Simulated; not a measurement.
# Calculated records

### Collinear magnetic orders of hypothetical LaNi2Bi2

The structure is tetragonal, space group I4/mmm (No. 139). The conventional cell has a = 4.588 Å, b = 4.588 Å, c = 10.984 Å, α = 90.00°, β = 90.00°, γ = 90.00°. La has 8 Ni at 3.58 Å and 10 Bi at 3.59 to 3.95 Å nearest. Nearest to Ni lie 4 Bi at 2.59 Å and 4 Ni at 3.24 Å and 4 La at 3.58 Å. Nearest to Bi lie 4 Ni at 2.59 Å and 1 Bi at 3.09 Å and 5 La at 3.59 to 3.95 Å. Farther neighbours are not listed.

```xyz
5
Lattice="-2.2938 2.2938 5.4918 2.2938 -2.2938 5.4918 2.2938 2.2938 -5.4918" Properties=species:S:1:pos:R:3 pbc="T T T"
La    0.0000    0.0000    0.0000
Ni    0.0000    2.2938    2.7459
Ni    2.2938    0.0000    2.7459
Bi    0.0000    0.0000    3.9466
Bi    0.0000    0.0000    7.0371
```

| Property | Result |
| --- | --- |
| method | PBE; plane-wave spin-polarised DFT, collinear, default PAW files, self-consistent single point (and 2 further levels or steps) |
| program | unnamed code |
| settings of one run | cutoff 420 eV, 12×12×12 k-mesh, Fermi-Dirac occupations, smearing width 0.05 eV, search for lower states off, start orbitals atoms |
| cost | 4 runs, 16 min in all on 2 threads of Arm Neoverse V1, shared host (the runs of this entry) |
| notes | The structure was built from a prototype and need not be the compound’s stable phase. The program’s warnings: seeded moment not kept. Functional: PBE. The program’s own search for lower states was off in the run that this rests on. The compound is invented; its stability against other structures was not tested. |
| lowest state found | non-magnetic |
| starts that kept a moment | 0 of 2 |

None of the 2 starts keeps a moment, so these runs find no magnetism at this level; orders in larger cells may still exist. The runs' energies spread over under 0.001 meV an atom. Over both relaxations the volume changed by +24.2 %.

[Logs and program files are shortened in this print: banners, set-up blocks, solver, clock and traceback lines can be left out without a mark of their own.]

[Logs are printed without paths, hosts, clocks, repeated set-up lines and the standing remarks that a program may print on its own settings, such as how far it seeks lower states.]

[Hosts, paths, dates, database ids (printed as entryN), source tags and the programs' standing remarks are cut or masked in the printed files.]

[Where a cell is said to come from a database of computed structures, the database is the Materials Project.]
